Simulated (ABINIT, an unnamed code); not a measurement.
## Sr2GaSbO6 (I4/m): bands and cutoff in G0W0 with ABINIT

Aim: raise bands and screening cutoff together for Sr2GaSbO6 (I4/m) and follow gap and time.

Method: LDA and many-body steps on it, plane waves, in ABINIT 10.8.3.

## 1. Set-up

The structure is tetragonal, space group I4/m (No. 87). Conventional cell: a = 5.595 Å, b = 5.595 Å, c = 8.106 Å, α = 90.00°, β = 90.00°, γ = 90.00°. Nearest to Sr lie 12 O at 2.61 to 3.07 Å. Nearest to Ga lie 6 O at 2.00 to 2.04 Å. Sb has 6 O at 2.01 Å nearest. Nearest to O lie 1 Ga at 2.00 Å and 1 Sb at 2.01 Å and 4 Sr at 2.61 to 3.07 Å. Nearest to O lie 1 Sb at 2.01 Å and 1 Ga at 2.04 Å and 4 Sr at 2.80 Å. Farther neighbours and most contacts between anions are not listed.

Structure file:

```cif
data_structure
_symmetry_space_group_name_H-M 'P 1'
_symmetry_Int_Tables_number 1
_cell_length_a 5.6636
_cell_length_b 5.6636
_cell_length_c 5.6636
_cell_angle_alpha 120.805
_cell_angle_beta 120.805
_cell_angle_gamma 88.612
_cell_volume 126.86
loop_
_atom_site_label
_atom_site_type_symbol
_atom_site_fract_x
_atom_site_fract_y
_atom_site_fract_z
_atom_site_occupancy
Sr1 Sr 0.75000 0.25000 0.50000 1
Sr2 Sr 0.25000 0.75000 0.50000 1
Ga3 Ga 0.00000 0.00000 0.00000 1
Sb4 Sb 0.50000 0.50000 0.00000 1
O5 O 0.79195 0.70861 0.50056 1
O6 O 0.29139 0.79195 0.08333 1
O7 O 0.70861 0.20805 0.91667 1
O8 O 0.20805 0.29139 0.49944 1
O9 O 0.74791 0.74791 0.00000 1
O10 O 0.25209 0.25209 0.00000 1
```

The cell and positions are those that the Materials Project relaxed with its own functionals (PBE, PBE+U or r2SCAN), kept fixed. Spin-orbit coupling is left out unless a step names it.

## 2. Empty states on the mesh, 2×2×2 mesh, 280 bands

This step: ABINIT 10.8.3; DFT, LDA, plane waves, norm-conserving pseudopotentials.

The sums over transitions need many empty states on a uniform mesh; this step solves for them.

Contents of run.abi:

```
acell 3*1.0 Angstrom
rprim 
  -2.797294000000 2.797294000000 4.052986000000
  2.797294000000 -2.797294000000 4.052986000000
  2.797294000000 2.797294000000 -4.052986000000
ntypat 4
znucl 38 31 51 8
natom 10
typat 1 1 2 3 4 4 4 4 4 4
xred 
  0.750000000000 0.250000000000 0.500000000000
  0.250000000000 0.750000000000 0.500000000000
  0.000000000000 0.000000000000 0.000000000000
  0.500000000000 0.500000000000 0.000000000000
  0.791948000000 0.708613000000 0.500561000000
  0.291387000000 0.791948000000 0.083333333333
  0.708613000000 0.208052000000 0.916666666667
  0.208052000000 0.291387000000 0.499439000000
  0.747908000000 0.747908000000 0.000000000000
  0.252092000000 0.252092000000 0.000000000000
pp_dirpath "pseudos"
pseudos "Sr.upf, Ga.upf, Sb.upf, O.upf"
ecut 45
ngkpt 2 2 2
nshiftk 1
shiftk 0 0 0
kptopt 1
chksymbreak 0
iscf -2
irdden 1
istwfk *1
nband 280
nbdbuf 24
tolwfr 1e-09
nstep 60
prtvol 0
indata_prefix "in"
outdata_prefix "out"
tmpdata_prefix "tmp"
```

On the command line:

```console
> OMP_NUM_THREADS=4 mpirun -n 4 abinit run.abi > log
```

Numbers of over 12 decimals in the logs are rounded to 6 here.

The program printed:

```text
.Version 10.8.3 of ABINIT. v10.8.2 released Aug 2026.

 Symmetries : space group I4/m (# 87); Bravais tI (body-center tetrag.)
[... echo of the input left out ...]
== DATASET  1 ==================================================================
-   mpi_nproc: 4, omp_nthreads: 4 (-1 if OMP is not activated)

--- !DatasetInfo
iteration_state: {dtset: 1, }
dimensions: {natom: 10, nkpt: 4, mband: 280, nsppol: 1, nspinor: 1, nspden: 1, mpw: 12386, }
cutoff_energies: {ecut:  45.0, pawecutdg:  -1.0, }
[...]
2.92403    2.92738    2.92738    2.94233    2.94710    2.96939    2.96940    2.97439
   2.97478    3.01596    3.01983    3.02001    3.02020    3.03534    3.03829    3.05687
 prteigrs : prtvol=0 or 1, do not print more k-points.

== END DATASET(S) ==============================================================
================================================================================

 -outvars: echo values of variables after computation  --------
            nband         280
             nkpt           4
          spgroup          87
 [... the other variables as echoed above ...]

 Calculation completed.
```

Run time: 1.9 min. Hardware: 4 MPI ranks of Arm Neoverse V1, shared host; peak memory 0.67 GiB.

This step gave:

* gap: 1.186 eV
* k of the valence top: 0, 0, 0
* k of the conduction bottom: 0, 0, 0
* least direct gap: 1.186 eV
* k points computed: 4
* lowest point of the top converged band, above the valence top: 71.7300 eV

On this mesh the gap is 1.186 eV.

The density comes from a self-consistent run that is not shown.

## 3. Screening, 2×2×2 mesh, 75 bands, screening to 62.6 eV

The RPA dielectric matrix is built and inverted for each q.

This step: RPA screening on LDA, plane waves, norm-conserving pseudopotentials.

Changes to run.abi since step 2:

```diff
@@ -28,10 +28,11 @@
 chksymbreak 0
-iscf -2
-irdden 1
 istwfk *1
-nband 280
-nbdbuf 24
-tolwfr 1e-09
-nstep 60
-prtvol 0
+occopt 1
+irdwfk 1
+optdriver 3
+nband 75
+ecuteps 2.3
+inclvkb 2
+awtr 1
+symchi 1
 indata_prefix "in"
```

On the command line:

```console
> OMP_NUM_THREADS=1 mpirun -n 16 abinit run.abi > log
```

The program printed:

```text
.Version 10.8.3 of ABINIT. v10.8.2 released Aug 2026.

 Symmetries : space group I4/m (# 87); Bravais tI (body-center tetrag.)
[... echo of the input left out ...]
== DATASET  1 ==================================================================
-   mpi_nproc: 16, omp_nthreads: 1 (-1 if OMP is not activated)

--- !DatasetInfo
iteration_state: {dtset: 1, }
dimensions: {natom: 10, nkpt: 4, mband: 75, nsppol: 1, nspinor: 1, nspden: 1, mpw: 12386, }
cutoff_energies: {ecut:  45.0, pawecutdg:  -1.0, }
electrons: {nelect:   1.00000000E+02, charge:   0.00000000E+00, occopt:   1.00000000E+00, tsmear:   1.00000000E-02, }

 SCREENING: Calculation of the susceptibility and dielectric matrices

 Based on a program developped by R.W. Godby, V. Olevano, G. Onida, and L. Reining.
 Incorporated in ABINIT by V. Olevano, G.-M. Rignanese, and M. Torrent.
.Using double precision arithmetic ; gwpc =  8

[... cell and pseudopotentials left out ...]
--------------------------------------------------------------------------------

 ==== K-mesh for the wavefunctions ====
 Number of points in the irreducible wedge :     4
[... list of points left out ...]
 Together with  8 symmetry operations and time-reversal symmetry
 yields     8 points in the full Brillouin Zone.

 ==== Q-mesh for the screening function ====
 Number of points in the irreducible wedge :     4
[... list of points left out ...]
 Together with  8 symmetry operations and time-reversal symmetry
 yields     8 points in the full Brillouin Zone.

 setmesh: FFT mesh size selected  =    72x   72x   72
          total number of points  =       373248

 vcoul_init : cutoff-mode = AUXILIARY_FUNCTION
 q-points for optical limit:   1
     1)      0.000010    0.000020    0.000030

- screening: taking advantage of time-reversal symmetry
- Maximum band index for partially occupied states nbvw = 50
- Remaining bands to be divided among processors   nbcw = 25
- Number of bands treated by each node ~1

 Number of electrons calculated from density =  100.0000; Expected =  100.0000
 average of density, n =  0.116813
 r_s =    1.2690
 omega_plasma =   32.9687 [eV]

 calculating chi0 at frequencies [eV] :
  1    0.000000E+00    0.000000E+00
  2    0.000000E+00    3.296869E+01

--------------------------------------------------------------------------------
  q-point number  1        q = ( 0.000000, 0.000000, 0.000000) [r.l.u.]
--------------------------------------------------------------------------------
[... chi0 elements left out ...]
 For q-point:  0.000010 0.000020 0.000030
  dielectric constant =   6.0202
  dielectric constant without local fields =   6.3651

  Average fulfillment of the sum rule on Im[epsilon] for q-point    1 :     15.41  [%]
[... wings left out ...]
  q-point number  2        q = ( 0.500000, 0.000000, 0.000000) [r.l.u.]
--------------------------------------------------------------------------------
[... chi0 elements left out ...]
  Average fulfillment of the sum rule on Im[epsilon] for q-point    2 :     21.45  [%]

 [... 2 further q-points ...]
```

Run time: 32 s. Hardware: 16 MPI ranks; peak memory 21 GiB.

Numbers from this step:

```yaml
eps_infinity_with_local_fields_on_this_mesh_along_the_program_s_q_direction: 6.020
the_same_without_local_fields: 6.365
plasma_frequency: 32.97 eV
plane_waves_in_the_screening_matrix: 145
```

Local fields lower ε∞ by 5 %. On a Γ-centred mesh this coarse the value itself is usually too large, while a short band sum pulls it down.

## 4. 75 bands, 62.6 eV

The self-energy is evaluated for the states that the input lists, and the levels follow from it, in one-shot runs by the linearised quasiparticle equation.

This step: G0W0 on LDA, plane waves, norm-conserving pseudopotentials.

Changes to run.abi since step 3:

```diff
@@ -31,8 +31,15 @@
 irdwfk 1
-optdriver 3
+optdriver 4
 nband 75
+gwcalctyp 0
+ecutsigx 45
+symsigma 1
+nkptgw 1
+kptgw 
+  0.0000000000 0.0000000000 0.0000000000
+bdgw 
+  49 52
 ecuteps 2.3
-inclvkb 2
-awtr 1
-symchi 1
+irdscr 1
+ppmodel 1
 indata_prefix "in"
```

The program printed:

```text
.Version 10.8.3 of ABINIT. v10.8.2 released Aug 2026.

 Symmetries : space group I4/m (# 87); Bravais tI (body-center tetrag.)
[... echo of the input left out ...]
== DATASET  1 ==================================================================
-   mpi_nproc: 16, omp_nthreads: 1 (-1 if OMP is not activated)

--- !DatasetInfo
iteration_state: {dtset: 1, }
dimensions: {natom: 10, nkpt: 4, mband: 75, nsppol: 1, nspinor: 1, nspden: 1, mpw: 12386, }
cutoff_energies: {ecut:  45.0, pawecutdg:  -1.0, }
electrons: {nelect:   1.00000000E+02, charge:   0.00000000E+00, occopt:   1.00000000E+00, tsmear:   1.00000000E-02, }

 SIGMA: Calculation of the GW corrections

 Based on a program developped by R.W. Godby, V. Olevano, G. Onida, and L. Reining.
 Incorporated in ABINIT by V. Olevano, G.-M. Rignanese, and M. Torrent.
.Using double precision arithmetic ; gwpc =  8

[... cell and pseudopotentials left out ...]
--------------------------------------------------------------------------------

 ==== K-mesh for the wavefunctions ====
 Number of points in the irreducible wedge :     4
[... list of points left out ...]
 Together with  8 symmetry operations and time-reversal symmetry
 yields     8 points in the full Brillouin Zone.

 ==== Q-mesh for screening function ====
 Number of points in the irreducible wedge :     4
[... list of points left out ...]
 Together with  8 symmetry operations and time-reversal symmetry
 yields     8 points in the full Brillouin Zone.

 vcoul_init : cutoff-mode = AUXILIARY_FUNCTION
 q-points for optical limit:   1
     1)      0.000010    0.000020    0.000030
 setmesh: FFT mesh size selected  =   120x  120x  120
          total number of points  =      1728000

 Number of electrons calculated from density =  100.0000; Expected =  100.0000
 average of density, n =  0.116813
 r_s =    1.2690
 omega_plasma =   32.9687 [eV]

 === KS Band Gaps ===
  >>>> For spin  1
   Minimum direct gap =   1.1864 [eV], located at k-point      :   0.0000  0.0000  0.0000
   Fundamental gap    =   1.1864 [eV], Top of valence bands at :   0.0000  0.0000  0.0000
                                       Bottom of conduction at :   0.0000  0.0000  0.0000
 SIGMA fundamental parameters:
 PLASMON POLE MODEL  1
 number of plane-waves for SigmaX                12327
 number of plane-waves for SigmaC and W            145
 number of plane-waves for wavefunctions         12327
 number of bands                                    75
 number of independent spin polarizations            1
 number of spinorial components                      1
 number of k-points in IBZ                           4
 number of q-points in IBZ                           4
 number of symmetry operations                       8
 number of k-points in BZ                            8
 number of q-points in BZ                            8
 number of frequencies for dSigma/dE                 9
 frequency step for dSigma/dE [eV]                0.25
 number of omega for Sigma on real axis              0
 max omega for Sigma on real axis  [eV]           0.00
 zcut for avoiding poles [eV]                     0.10

 EPSILON^-1 parameters (SCR file):
 dimension of the eps^-1 matrix on file            145
 dimension of the eps^-1 matrix used               145
 number of plane-waves for wavefunctions         12327
 number of bands                                    75
 number of q-points in IBZ                           4
 number of frequencies                               2
 number of real frequencies                          1
 number of imag frequencies                          1

 matrix elements of self-energy operator (all in [eV])

 Perturbative Calculation

--- !SelfEnergy_ee
iteration_state: {dtset: 1, }
kpoint     : [   0.000,    0.000,    0.000, ]
spin       : 1
KS_gap     :    1.186
QP_gap     :    3.138
Delta_QP_KS:    1.952
data: !SigmaeeData |
     Band     E0 <VxcDFT>   SigX SigC(E0)      Z dSigC/dE  Sig(E)    E-E0       E
       49   6.228 -19.734 -24.837   5.242   0.777  -0.288 -19.626   0.109   6.337
       50   6.228 -19.734 -24.837   5.242   0.777  -0.288 -19.626   0.109   6.337
       51   7.415 -18.274 -14.808  -0.961   0.823  -0.216 -16.213   2.061   9.475
       52  11.651 -10.837  -5.300  -2.538   0.866  -0.155  -8.240   2.597  14.248

== END DATASET(S) ==============================================================
================================================================================

 -outvars: echo values of variables after computation  --------
           etotal      0.0000000000E+00
            nband          75
             nkpt           4
          spgroup          87
 [... the other variables as echoed above ...]

 Calculation completed.
```

Run time: 10 s. Hardware: 16 MPI ranks; peak memory 11 GiB.

This step gave:

| Item | Value |
| --- | --- |
| G0W0 gap on the points computed | 3.138 eV |
| starting gap on the mesh | 1.186 eV |
| k of the valence top | 0, 0, 0 |
| k of the conduction bottom | 0, 0, 0 |
| Z at the valence top | 0.777 |
| Z at the conduction bottom | 0.823 |
| least direct G0W0 gap on the computed points | 3.138 eV |

The gap on the mesh goes from 1.19 eV to 3.14 eV, a correction of +1.95 eV.

## 5. Screening, 2×2×2 mesh, 134 bands, screening to 114.3 eV

This step: RPA screening on LDA, plane waves, norm-conserving pseudopotentials.

Changes to run.abi since step 4:

```diff
@@ -31,15 +31,8 @@
 irdwfk 1
-optdriver 4
-nband 75
-gwcalctyp 0
-ecutsigx 45
-symsigma 1
-nkptgw 1
-kptgw 
-  0.0000000000 0.0000000000 0.0000000000
-bdgw 
-  49 52
-ecuteps 2.3
-irdscr 1
-ppmodel 1
+optdriver 3
+nband 134
+ecuteps 4.2
+inclvkb 2
+awtr 1
+symchi 1
 indata_prefix "in"
```

The program printed:

```text
.Version 10.8.3 of ABINIT. v10.8.2 released Aug 2026.

 Symmetries : space group I4/m (# 87); Bravais tI (body-center tetrag.)
[... echo of the input left out ...]
== DATASET  1 ==================================================================
-   mpi_nproc: 16, omp_nthreads: 1 (-1 if OMP is not activated)

--- !DatasetInfo
iteration_state: {dtset: 1, }
dimensions: {natom: 10, nkpt: 4, mband: 134, nsppol: 1, nspinor: 1, nspden: 1, mpw: 12386, }
cutoff_energies: {ecut:  45.0, pawecutdg:  -1.0, }
electrons: {nelect:   1.00000000E+02, charge:   0.00000000E+00, occopt:   1.00000000E+00, tsmear:   1.00000000E-02, }

 SCREENING: Calculation of the susceptibility and dielectric matrices

 Based on a program developped by R.W. Godby, V. Olevano, G. Onida, and L. Reining.
 Incorporated in ABINIT by V. Olevano, G.-M. Rignanese, and M. Torrent.
.Using double precision arithmetic ; gwpc =  8

[... cell and pseudopotentials left out ...]
--------------------------------------------------------------------------------

 ==== K-mesh for the wavefunctions ====
 Number of points in the irreducible wedge :     4
[... list of points left out ...]
 Together with  8 symmetry operations and time-reversal symmetry
 yields     8 points in the full Brillouin Zone.

 ==== Q-mesh for the screening function ====
 Number of points in the irreducible wedge :     4
[... list of points left out ...]
 Together with  8 symmetry operations and time-reversal symmetry
 yields     8 points in the full Brillouin Zone.

 setmesh: FFT mesh size selected  =    72x   72x   72
          total number of points  =       373248

 vcoul_init : cutoff-mode = AUXILIARY_FUNCTION
 q-points for optical limit:   1
     1)      0.000010    0.000020    0.000030

- screening: taking advantage of time-reversal symmetry
- Maximum band index for partially occupied states nbvw = 50
- Remaining bands to be divided among processors   nbcw = 84
- Number of bands treated by each node ~5

 Number of electrons calculated from density =  100.0000; Expected =  100.0000
 average of density, n =  0.116813
 r_s =    1.2690
 omega_plasma =   32.9687 [eV]

 calculating chi0 at frequencies [eV] :
  1    0.000000E+00    0.000000E+00
  2    0.000000E+00    3.296869E+01

--------------------------------------------------------------------------------
  q-point number  1        q = ( 0.000000, 0.000000, 0.000000) [r.l.u.]
--------------------------------------------------------------------------------
[... chi0 elements left out ...]
 For q-point:  0.000010 0.000020 0.000030
  dielectric constant =   6.1306
  dielectric constant without local fields =   6.6714

  Average fulfillment of the sum rule on Im[epsilon] for q-point    1 :     35.90  [%]
[... wings left out ...]
  q-point number  2        q = ( 0.500000, 0.000000, 0.000000) [r.l.u.]
--------------------------------------------------------------------------------
[... chi0 elements left out ...]
  Average fulfillment of the sum rule on Im[epsilon] for q-point    2 :     41.58  [%]

 [... 2 further q-points ...]
```

The job ended after 88 s (16 MPI ranks; peak memory 24 GiB).

This step gave:

* ε∞ with local fields, on this mesh, along the program's q direction: 6.131
* the same without local fields: 6.671
* plasma frequency: 32.97 eV
* plane waves in the screening matrix: 339

(Continued in part 2 of 2.)

[Paths, hosts, dates, memory and timing lines, banners, echoed tables and standing remarks are left out of the program output.]

[Logs are printed without paths, hosts, clocks, repeated set-up lines and the standing remarks that a program may print on its own settings, such as how far it seeks lower states.]

[Runs of the session that timed out or met a known fault of the program may be left out.]

[Hosts, paths, dates, database ids (printed as entryN), source tags and the programs' standing remarks are cut or masked in the printed files.]

[G0W0 gaps are taken among the corrected bands and points alone; a level outside them can change the order at an edge.]

[Where the unnamed code stands beside ABINIT at settings called matched, ABINIT's density can come from a denser mesh and the files from another edition; pairs whose starting gaps differed by over 0.03 eV were left out, so agreement reads better than it is.]
